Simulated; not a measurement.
# The valence band of ZnCu2SnSe4 as photoemission sees it, part 4 of 4

What would valence photoemission of ZnCu2SnSe4 look like, and what sets its shape?

DFT, PBE, plane-wave PAW, default files, scalar-relativistic (the session's first sound run).

So far. Step 2 (The base run): The DOS rests on a finite mesh, so a small value at the Fermi level is uncertain. At the Fermi level the DOS is 0.01 states/eV a cell, a small value. Step 6 (With r²SCAN): Of the bands kept, 1 crosses the Fermi level on this path.

### Step 8. Another try

In this try the input is made faulty on purpose, to show what that does.

This step: DFT, PBE, plane-wave PAW, default files, scalar-relativistic; changed: crystal.lattice = [[-5.45306355, 5.45306355, 10.84670845], [5.45306355, -5.45306355, 10.84670845], [5.45306355, 5.45306355, -10.84670845]], scf.max_iter = 60.

The cell differs from the one that the last finished run ended in (a 7.043 → 13.309 Å, b 7.043 → 13.309 Å, c 7.043 → 13.309 Å).

Contents of input.yaml:

```yaml
crystal:
  lattice:
    - [-5.45306355, 5.45306355, 10.84670845]
    - [5.45306355, -5.45306355, 10.84670845]
    - [5.45306355, 5.45306355, -10.84670845]
  atoms:
    - { symbol: Sn, position: [0.5, 0.5, 0.0] }
    - { symbol: Se, position: [0.363466, 0.889713, 0.99322] }
    - { symbol: Se, position: [0.896493, 0.370246, 0.00678] }
    - { symbol: Se, position: [0.110287, 0.103507, 0.473753] }
    - { symbol: Se, position: [0.629754, 0.636534, 0.526247] }
    - { symbol: Zn, position: [0.75, 0.25, 0.5] }
    - { symbol: Cu, position: [0.0, 0.0, 0.0] }
    - { symbol: Cu, position: [0.25, 0.75, 0.5] }
kpoints:
  mp_grid: { grid: [8, 8, 8] }
scf:
  occupations: { method: fermi_dirac, width: 0.05 }
  n_extra_bands: 20
  max_iter: 60
hamiltonian:
  xc: pbe
  pseudopotentials: { kind: paw }
output:
  forces: true
  stress: true
  dos:
    projected: true
    de: 0.05
    e_range: [-36, 12]
    nscf_kmesh: { grid: [14, 14, 14] }
```

The run is started by

```
> dft run input.yaml --threads 4 --pin off --max-ram 12288MiB --backend cpu --events-out ev --progress --plain --runs-dir out
```

Numbers of over 12 decimals in the logs are rounded to 6 here.

The program printed:

```text
scf.n_extra_bands = 20 over 64 filled bands (N_el = 128.0): the run solves 84 bands
Engine: dft, x86_64-unknown-linux-gnu
Pseudopotentials: kind: paw
Pseudopotential: Sn, paw, valence charge 14, recommended cutoff 420 eV (normal), Sn.paw
Pseudopotential: Se, paw, valence charge 16, recommended cutoff 420 eV (normal), Se.paw
Pseudopotential: Zn, paw, valence charge 12, recommended cutoff 420 eV (normal), Zn.paw
Pseudopotential: Cu, paw, valence charge 19, recommended cutoff 420 eV (normal), Cu.paw
Functional definition: PBE
  parameter kappa = 0.804
  parameter beta = 0.066725
  exchange = pbe_x(kappa = kappa, mu = beta*pi^2/3)
  correlation = pbe_c(beta = beta)
Crystal: 8 atoms, lattice volume = 1290.147 Å³
Basis set: ecut = 420 eV, 25217 PW (Γ), exchange–correlation on 180×180×180 points (8 copies of the dense FFT grid, shifted against one another)
Bands: 84, of which v1, the nominal top of the filled ones, is band 64 counted from 1 (63 counted from 0)
Symmetry: 4 space group operations
Space group: I-4 (ITA 82), of the structure as read, at distance tolerance 1.1e-4 Å
k-points: 78 of 512 (time reversal used)
Non-local potential: Sn, projectors of the file, l = 0: 2, l = 1: 2, l = 2: 2, l = 3: 2
Non-local potential: Se, projectors of the file, l = 0: 2, l = 1: 2, l = 2: 3, l = 3: 1
Non-local potential: Zn, projectors of the file, l = 0: 2, l = 1: 2, l = 2: 3, l = 3: 1
Non-local potential: Cu, projectors of the file, l = 0: 3, l = 1: 2, l = 2: 3, l = 3: 1
PAW form: soft (Blöchl's): semilocal exchange-correlation on the pseudo side does not see the compensation charge
PAW one-centre angular grid: Sn, 590 points (default); XC on 64 Gauss nodes
PAW one-centre angular grid: Se, 590 points (default); XC on 64 Gauss nodes
PAW one-centre angular grid: Zn, 590 points (default); XC on 64 Gauss nodes
PAW one-centre angular grid: Cu, 590 points (default); XC on 64 Gauss nodes
Initial density: superposition of atomic densities (neutral atoms: chi_scale 0, normalization atom), corrected by the library's trained network
Initial wavefunctions: pseudopotential atomic-orbital guess
Functional: x = pbe(κ = 0.804, μ = 0.219515), c = pbe(β = 0.066725)
SCF iter   1: F=—  HF=-44450.394945 eV  |F-HF|=—  |Δ(HF+E_count)|=         —  Δρ=1.27e-2  dr2=1.26e1  ethr=1.77e-3  ⟨swp⟩=6.9  Hψ=24620  notcnv=0  defer=365
preconditioner: auto → LDOS  [metal: Δε(μ)=0.091 eV  Ē_g=6.369 eV  σ=0.050 eV  W_gap=0.41  n_scr=130 (ndim 8)  ℏωp=8.1 eV  f_vac=0.626  D(μ)=53.04/eV (n_scr^D=444)  β→1.0]
SCF iter   2: F=—  HF=-44456.729971 eV  |F-HF|=—  |Δ(HF+E_count)|=    6.34e0  Δρ=3.68e-2  dr2=9.37e1  ethr=1.77e-3  ⟨swp⟩=4.0  Hψ=14516  notcnv=0  defer=812  recentre
SCF iter   3: F=—  HF=-44449.143094 eV  |F-HF|=—  |Δ(HF+E_count)|=    7.59e0  Δρ=8.12e-3  dr2=5.48e0  ethr=1.77e-3  ⟨swp⟩=3.3  Hψ=13681  notcnv=11  defer=313
SCF iter   4: F=—  HF=-44448.613166 eV  |F-HF|=—  |Δ(HF+E_count)|=   5.30e-1  Δρ=3.18e-3  dr2=8.64e-1  ethr=1.77e-3  ⟨swp⟩=2.0  Hψ=8348  notcnv=0  defer=314
SCF iter   5: F=—  HF=-44448.584700 eV  |F-HF|=—  |Δ(HF+E_count)|=   2.85e-2  Δρ=1.85e-3  dr2=2.66e-1  ethr=6.75e-4  ⟨swp⟩=2.0  Hψ=7925  notcnv=0  defer=315
SCF iter   6: F=—  HF=-44448.578950 eV  |F-HF|=—  |Δ(HF+E_count)|=   5.75e-3  Δρ=7.36e-4  dr2=1.71e-2  ethr=2.08e-4  ⟨swp⟩=2.0  Hψ=6932  notcnv=0  defer=315
SCF iter   7: F=—  HF=-44448.579780 eV  |F-HF|=—  |Δ(HF+E_count)|=   8.30e-4  Δρ=3.95e-4  dr2=4.36e-3  ethr=1.34e-5  ⟨swp⟩=2.0  Hψ=9477  notcnv=0  defer=315
SCF iter   8: F=—  HF=-44448.579860 eV  |F-HF|=—  |Δ(HF+E_count)|=   8.08e-5  Δρ=1.62e-4  dr2=6.15e-4  ethr=3.41e-6  ⟨swp⟩=2.0  Hψ=7957  notcnv=0  defer=315
SCF iter   9: F=—  HF=-44448.579853 eV  |F-HF|=—  |Δ(HF+E_count)|=   7.35e-6  Δρ=9.84e-5  dr2=5.26e-4  ethr=4.80e-7  ⟨swp⟩=2.0  Hψ=7297  notcnv=0  defer=315
SCF iter  10: F=—  HF=-44448.579843 eV  |F-HF|=—  |Δ(HF+E_count)|=   9.74e-6  Δρ=4.08e-5  dr2=7.53e-5  ethr=4.11e-7  ⟨swp⟩=1.0  Hψ=6237  notcnv=0  defer=315
SCF iter  11: F=—  HF=-44448.579853 eV  |F-HF|=—  |Δ(HF+E_count)|=   9.74e-6  Δρ=3.94e-5  dr2=5.83e-5  ethr=5.88e-8  ⟨swp⟩=2.0  Hψ=7328  notcnv=0  defer=315
SCF iter  12: F=—  HF=-44448.579849 eV  |F-HF|=—  |Δ(HF+E_count)|=   4.20e-6  Δρ=1.80e-5  dr2=1.89e-5  ethr=4.56e-8  ⟨swp⟩=1.0  Hψ=6237  notcnv=0  defer=315
SCF iter  13: F=—  HF=-44448.579847 eV  |F-HF|=—  |Δ(HF+E_count)|=   1.59e-6  Δρ=1.00e-5  dr2=2.57e-6  ethr=1.47e-8  ⟨swp⟩=1.0  Hψ=6237  notcnv=0  defer=315
SCF iter  14: F=—  HF=-44448.579847 eV  |F-HF|=—  |Δ(HF+E_count)|=   3.77e-8  Δρ=6.87e-6  dr2=1.08e-6  ethr=2.01e-9  ⟨swp⟩=1.0  Hψ=6238  notcnv=0  defer=315
SCF iter  15: F=—  HF=-44448.579847 eV  |F-HF|=—  |Δ(HF+E_count)|=   6.84e-8  Δρ=2.67e-6  dr2=2.21e-7  ethr=8.46e-10  ⟨swp⟩=1.0  Hψ=6237  notcnv=0  defer=315
SCF iter  16: F=-44448.579847 eV  HF=-44448.579847 eV  |F-HF|=1.77e-8  |Δ(HF+E_count)|=   9.51e-9  Δρ=1.81e-6  dr2=5.84e-8  ethr=7.81e-11  ⟨swp⟩=16.4  Hψ=31802  notcnv=0
SCF 1 converged in 16 iterations: F = -44448.579847 eV  dr2 = 5.84e-8
[...]
NSCF: frozen V_eff on 376 k-points
WARN: pass on a band path, mesh or list of k-points: the 376 k-points are solved 128 at a time at the most, because the 9.60 GiB of host memory that the pass is priced against does not hold them all with the solver's workspace as planned. The pass can take longer, above all where fewer k-points are solved at a time than the run has threads. As a rule a larger memory budget leaves room for more at once. The budget is what a run with no `--max-ram-frac` typed is planned for, 0.8 of the host's memory or its container's limit. More memory there lifts it, and so does a share over 0.88 that is typed (of such a share the budget is ten elevenths): [rest of the remark cut]
```

Run time: 8.4 min. Hardware: 4 threads of Intel Xeon Platinum 8375C at 2.90GHz (Ice Lake), shared host; peak memory 7.4 GiB.

The run was cut off at the time limit after its SCF cycle had converged; no result of it is taken.

The fault put into the input: a lattice typed in bohr (crystal.lattice).

### Step 9. Other settings

This step: DFT, PBE, plane-wave PAW, default files, scalar-relativistic; changed: hamiltonian.pseudopotentials = {"kind": "nc", "accuracy": "standard"}.

Some settings are changed to see whether the read-outs move.

Edit input.yaml of step 8 so:

```diff
@@ -2,5 +2,5 @@
   lattice:
-    - [-5.45306355, 5.45306355, 10.84670845]
-    - [5.45306355, -5.45306355, 10.84670845]
-    - [5.45306355, 5.45306355, -10.84670845]
+    - [-2.885637, 2.885637, 5.739831]
+    - [2.885637, -2.885637, 5.739831]
+    - [2.885637, 2.885637, -5.739831]
   atoms:
@@ -19,6 +19,5 @@
   n_extra_bands: 20
-  max_iter: 60
 hamiltonian:
   xc: pbe
-  pseudopotentials: { kind: paw }
+  pseudopotentials: { kind: nc, accuracy: standard }
 output:
```

The program printed:

```text
[...]
Crystal: 8 atoms, lattice volume = 191.180 Å³
Basis set: ecut = 1251.723767 eV, 19197 PW (Γ), exchange–correlation on 180×180×180 points (8 copies of the dense FFT grid, shifted against one another)
Bands: 88, of which v1, the nominal top of the filled ones, is band 68 counted from 1 (67 counted from 0)
Symmetry: 4 space group operations
[...]
k-points: 78 of 512 (time reversal used)
[...]
SCF iter   1: F=—  HF=-31354.978047 eV  |F-HF|=—  |Δ(HF+E_count)|=         —  Δρ=7.23e-2  dr2=9.03e0  ethr=3.10e-3  ⟨swp⟩=6.1  Hψ=27083  notcnv=0  defer=572
[...]
SCF iter  10: F=-31351.893804 eV  HF=-31351.893803 eV  |F-HF|=8.45e-8  |Δ(HF+E_count)|=   1.65e-6  Δρ=6.85e-6  dr2=7.00e-8  ethr=7.35e-11  ⟨swp⟩=14.3  Hψ=43472  notcnv=0
SCF 1 converged in 10 iterations: F = -31351.893804 eV  dr2 = 7.00e-8
[...]
SCF converged after 10 iterations
Free energy (F): -31351.893804 eV
[...]
Internal energy: -31351.892066 eV  (E = F + TS)
E sigma→0 (E₀):  -31351.892935 eV
Entropy (-TS):   -0.001738 eV (-0.217 meV/atom)
Fermi energy:    8.985177 eV
[...]
--- Forces (eV/Å), atoms counted from 1 ---
  atom   1  Sn     0.00000000    -0.00000000     0.00000000
  atom   2  Se     0.00104396    -0.11812189     0.03532091
  atom   3  Se    -0.00104396     0.11812189     0.03532091
  atom   4  Se    -0.11812189    -0.00104396    -0.03532091
  atom   5  Se     0.11812189     0.00104396    -0.03532091
  atom   6  Zn    -0.00000000     0.00000000     0.00000000
  atom   7  Cu    -0.00000000    -0.00000000     0.00000000
  atom   8  Cu     0.00000000     0.00000000     0.00000000
  max |Σ_I F_I| component: 4.16e-17 eV/Å
--- Stress (GPa, compression-positive) ---
        0.075214       0.000000       0.000000
       -0.000000       0.075214       0.000000
        0.000000       0.000000       0.196564
  P = ⅓ Tr σ = 0.1157 GPa (1.157 kbar)
--- Band table (eV; the first three rows and the last of 78) ---
  k-point 0: bands = [... 64 lower, 7.4395, 8.5893, 8.8683, 8.8683, 8.9173, 10.6416, 11.1480, 12.2733, ... 16 higher]
  k-point 1: bands = [... 64 lower, 7.5479, 7.9803, 8.7173, 8.8323, 9.4451, 10.9765, 11.4649, 12.1444, ... 16 higher]
  k-point 2: bands = [... 64 lower, 7.5682, 7.7802, 8.3073, 8.7245, 9.7524, 11.4606, 11.6537, 12.0206, ... 16 higher]
  k-point 77: bands = [... 64 lower, 7.8100, 7.8100, 8.0410, 8.0410, 9.7601, 10.7093, 10.7093, 10.9151, ... 16 higher]
```

Elapsed: 9.7 min, on 4 threads; peak memory 7.5 GiB.

Numbers from this step:

```
free energy                                    : -31351.8938 eV
energy at zero smearing                        : -31351.8929 eV
smearing term TS                               : 0.001738 eV
Fermi energy                                   : 8.985 eV
pressure                                       : 0.1157 GPa
share of occupied states in no projected shell : 0.0084 of the occupied states in the window
DOS at the Fermi level                         : 0.0145 states/eV/cell
```

The DOS has structure finer than the step of the table below, so its rows give means over 1 eV, whole bins alone (the curve runs from -23.8 to 8.82 eV). Peaks (eV: height): total -22.3: 100, -13.2: 20.1, -7.2: 58.0, -2.0: 32.2; Se 4p -7.9: 4.71, -3.8: 7.11, -3.5: 11.8, -3.1: 10.6; Cu 3d -3.5: 6.80, -3.1: 5.99, -2.0: 30.7, -1.6: 11.1; Zn 3d -7.2: 54.6; Sn 5p -13.2: 1.31, -3.9: 1.10, 2.7: 2.75, 3.2: 1.57.

* holds the states left over by the projection beside any projected weight of its own, shared among the starred shells. The DOS by E, zero at the Fermi level; means over each step; 7 of 12 lines; values in states/eV/cell:

```tsv
E (eV)	total	Se 4p	Cu 3d	Zn 3d	Sn 5p	Sn 5s	Cu 4s
-23	0	0	0	0	0	0	0
-22	10.00	0.0190	9.2e-5	0	3.6e-4	0	4.6e-4
-21	0	0	0	0	0	0	0
-20	0	0	0	0	0	0	0
-19	0	0	0	0	0	0	0
-18	0	0	0	0	0	0	0
-17	0	0	0	0	0	0	0
-16	0	0	0	0	0	0	0
-15	0	0	0	0	0	0	0
-14	2.50	0.0313	0.0176	0.00975	0.0587	0.198	0.189
-13	5.50	0.0157	0.0673	0.0428	0.361	0.0324	0.166
-12	0	0	0	0	0	0	0
-11	0	0	0	0	0	0	0
-10	0	0	0	0	0	0	0
-9	0	0	0	0	0	0	0
-8	2.00	0.662	0.0183	0.298	0.00126	0.856	0.00885
-7	10.00	0.421	0.0176	9.27	0.0260	0.147	0.0300
-6	1.47	0.896	0.0417	0.00924	0.0858	0.00138	0.0473
-5	4.11	2.70	0.219	0.0611	0.344	0.00700	0.511
-4	7.92	5.27	1.42	0.0812	0.698	0.0179	0.199
-3	8.50	5.05	2.90	0.164	0.134	0.0143	0.0472
-2	10.9	0.757	9.61	0.0126	0.141	0.0839	0.0345
-1	8.23	2.67	4.91	0.0253	0.150	0.0412	0.0504
0	1.21	0.624	0.420	0.00586	0.0147	0.0782	0.0107
1	1.68	0.957	0.130	0.00407	0.0222	0.426	0.0273
2	2.59	0.478	0.0453	0.00181	0.996	0.0177	0.125
3	4.50	1.00	0.0591	0.00304	1.67	0.0220	0.281
4	3.65	0.719	0.0225	0.00186	0.444	0.00809	0.698
5	5.43	0.568	0.0243	0.00207	0.244	0.0102	0.605
6	5.18	0.297	0.0169	0.00136	0.117	0.00598	0.292
7	4.85	0.198	0.0123	0.00111	0.105	0.00561	0.194
8	4.35	0.147	0.00887	8.3e-4	0.0766	0.00546	0.145
```

This run's widths, added to any smearing of the DOS itself: Gaussian 0.35 eV, Lorentzian 0.2 eV plus 0.08 an eV of depth. Table of intensity by binding energy, zero at the Fermi level; values in % of the maximum within 13 eV:

```tsv
binding energy (eV)	21.2 eV	150 eV	1486.7 eV	8047.8 eV	9251.7 eV
-1	1.87	1.58	2.65	1.46	1.33
0	8.97	6.16	10.1	5.06	4.52
1	48.3	44.9	62.1	28.5	25.5
2	37.9	92.2	91.2	23.0	20.3
3	85.4	33.1	72.5	41.0	36.2
4	77.4	16.9	58.2	43.1	38.6
5	43.3	8.13	34.6	30.5	28.0
6	17.2	10.7	22.7	16.1	15.0
7	16.6	65.3	77.7	22.9	21.1
8	11.1	17.2	30.2	29.3	28.9
9	2.59	4.08	8.11	7.98	7.82
10	1.21	1.92	5.40	7.03	6.91
11	0.755	1.34	6.27	11.2	11.1
12	-	1.59	12.3	27.7	27.6
13	-	4.14	41.8	105	105
14	-	3.22	33.8	84.3	84.3
15	-	1.07	11.5	24.1	24.0
16	-	0.536	6.93	10.2	10.00
17	-	0.354	6.54	6.28	6.00
18	-	0.268	8.04	5.14	4.72
19	-	0.225	12.0	5.57	4.87
20	-	0.215	21.8	8.20	6.88
21	-	0.267	50.6	17.0	13.9
22	-	0.434	120	39.0	31.5
23	-	0.330	87.0	28.3	22.8
```

Spectra as before, but with a recipe of its own (widths, and in some runs the light), which changes peak heights and what is resolved: Gaussian 0.35 eV, Lorentzian 0.2 eV plus 0.08 times the binding energy, linear light, analyser at 10°, Fermi edge at 300 K; some photon energies differ too.

Side by side:

```tsv
quantity	this run	base run	difference
DOS at the Fermi level (states/eV/cell)	0.0145	0.0118	0.00270
```

### Step 10. Outcome

| Quantity | Value |
| --- | --- |
| least gap on the mesh and the path | under 0.05 eV or none |
| strongest listed peak within 13 eV of the zero, at 1486.7 eV | 7.2 eV binding, mostly Zn 3d |
| strongest listed peak within 13 eV of the zero, at 21.2 eV | 3.5 eV binding, mostly Se 4p |
| Zn 3d centre of the filled part | -7.04 eV (10.0 states an atom) |
| Cu 3d centre of the filled part | -2.10 eV (9.8 states an atom) |
| PBE (2.5 min on 4 threads) | no clear gap, highest Al Kα peak within 13 eV at 7.2 eV (Zn 3d) |
| +U (2.6 min on 4 threads) | gap 0.17 eV, highest Al Kα peak within 13 eV at 4.0 eV (Cu 3d) |
| LDA (2.4 min on 4 threads) | no clear gap, highest Al Kα peak within 13 eV at 7.2 eV (Zn 3d) |
| r²SCAN (3.8 min on 4 threads) | no clear gap, highest Al Kα peak within 13 eV at 1.8 eV (Cu 3d) |
| another hubbard u (2.6 min on 4 threads) | no clear gap, highest Al Kα peak within 13 eV at 7.0 eV (Zn 3d) |
| other settings (9.7 min on 4 threads) | no clear gap, highest Al Kα peak within 13 eV at 1.9 eV (Cu 3d) |

ZnCu2SnSe4 is without a gap at the base level, and its valence spectrum changes with photon energy as the shells' cross sections do. At 21.2 eV the valence spectrum has its highest listed peaks within 10.8 eV at 0.7 eV (Se 4p), 1.1 eV (Se 4p), 1.4 eV (Se 4p), 3.1 eV (Se 4p) and 3.5 eV (Se 4p). At 1486.7 eV the valence spectrum has its highest listed peaks within 13 eV at 1.9 eV (Cu 3d), 3.1 eV (Se 4p), 3.5 eV (Se 4p) and 7.2 eV (Zn 3d), and the deeper Sn 4d line at 22.3 eV is higher still (without the spin–orbit splitting that a measurement shows). The shell named is the one with most of the intensity, cross sections included, not always the one with most states there. In the main run, from 1486.7 eV towards hard X-rays the Se 4s share grows by 27 points, as its cross section falls more slowly with photon energy than those of the shells it gains on. At 21.2 eV the area is led by Se 4p (84 %), at 5950 eV by Se 4s (38 %), a shell that the model's window at 21.2 eV leaves out. Kohn–Sham levels aren't quasiparticle energies, so peak positions are approximate. Semilocal functionals underbind filled localised shells, so the Sn 4d and Zn 3d peak should lie deeper in a measurement, and spin–orbit coupling splits d and f lines of heavy atoms. Each run has its own recipe for the spectra (widths, photon energies, in some runs the light), so peak heights and places can differ between runs for that reason too. The structure comes from a computed Materials Project entry, not from a measurement. Spin–orbit coupling is left out, which matters for the heavy atoms here.

[Logs are printed without paths, hosts, clocks, repeated set-up lines and the standing remarks that a program may print on its own settings, such as how far it seeks lower states.]

[Hosts, paths, dates, database ids (printed as entryN), source tags and the programs' standing remarks are cut or masked in the printed files.]

[Maps of the electrostatic potential energy from the program leave out the sawtooth potential of an applied field or a dipole correction, so their vacuum need not be flat; work functions include it.]

[Peak lists hold at most the 14 tallest peaks of each spectrum; further lines can be left out.]
